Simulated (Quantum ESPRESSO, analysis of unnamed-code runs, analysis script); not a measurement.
Entries from a set of simulations; values are calculated unless marked as measured.

## V_O in Al2O3 (R-3c): levels at two cutoffs (Quantum ESPRESSO)

The cell holds 79 atoms: 32 Al and 47 O. Cell: a = 10.147 Å, b = 10.147 Å, c = 10.147 Å, α = 55.4°, β = 55.4°, γ = 55.4°. It derives from Al2O3 (space group R-3c). Nearest the centre at fractional (0.625, 0.278, 0.472): Al2 at 2.09 Å, Al41 at 2.10 Å, Al53 at 2.12 Å, Al52 at 2.13 Å, O16 at 2.39 Å, O79 at 2.39 Å, O18 at 2.52 Å, O57 at 2.53 Å. The cell carries charge +2.

* method: Quantum ESPRESSO plane-wave DFT, PBEsol, GBRV 1.5 PBEsol potentials; relaxation of all atoms of a defect supercell at fixed charge in a uniform background (and 2 further levels or steps)
* program: Quantum ESPRESSO 7.5 and analysis script
* settings of one run: k points one point (1/4, 1/4, 1/4), cutoff 367.354 eV, 192 bands, potential files O: o_pbesol_v1.2.uspp.F.UPF, Al: al_pbesol_v1.uspp.F.UPF, valence O: 6.0, Al: 3.0 e, potential kinds O: us, Al: us, strain -0.014 linear, eps taken at zero strain, pp set GBRV 1.5 PBEsol, ecut scale 0.6, cell from relaxed with Quantum ESPRESSO at this level in an earlier run
* cost: 6 runs, 35 min in all on 4 MPI ranks of Arm Neoverse V1, shared host (the runs of this entry)
* notes: The cell carries charge +2 in a uniform background. The program’s warnings: negative rho. What this leaves open: one k-point off the zone centre stands for the whole zone; PBEsol makes the gap too small and tends to spread out bound carriers.
* difference in the gap: 0.092 eV
* largest difference in a level: 0.035 eV
* largest difference in a formation energy: 0.092 eV

The corrected levels differ by at most 0.035 eV, at (+1/0), the gaps by 0.092 eV and the formation energies by 0.092 eV. The cutoff of 27 Ry gives (+2/+1) at 2.18 and (+1/0) at 2.61 eV above the valence top, in a gap of 6.42 eV (charges 0 to +2 were run).

[Hosts, paths, dates, database ids (printed as entryN), source tags and the programs' standing remarks are cut or masked in the printed files.]
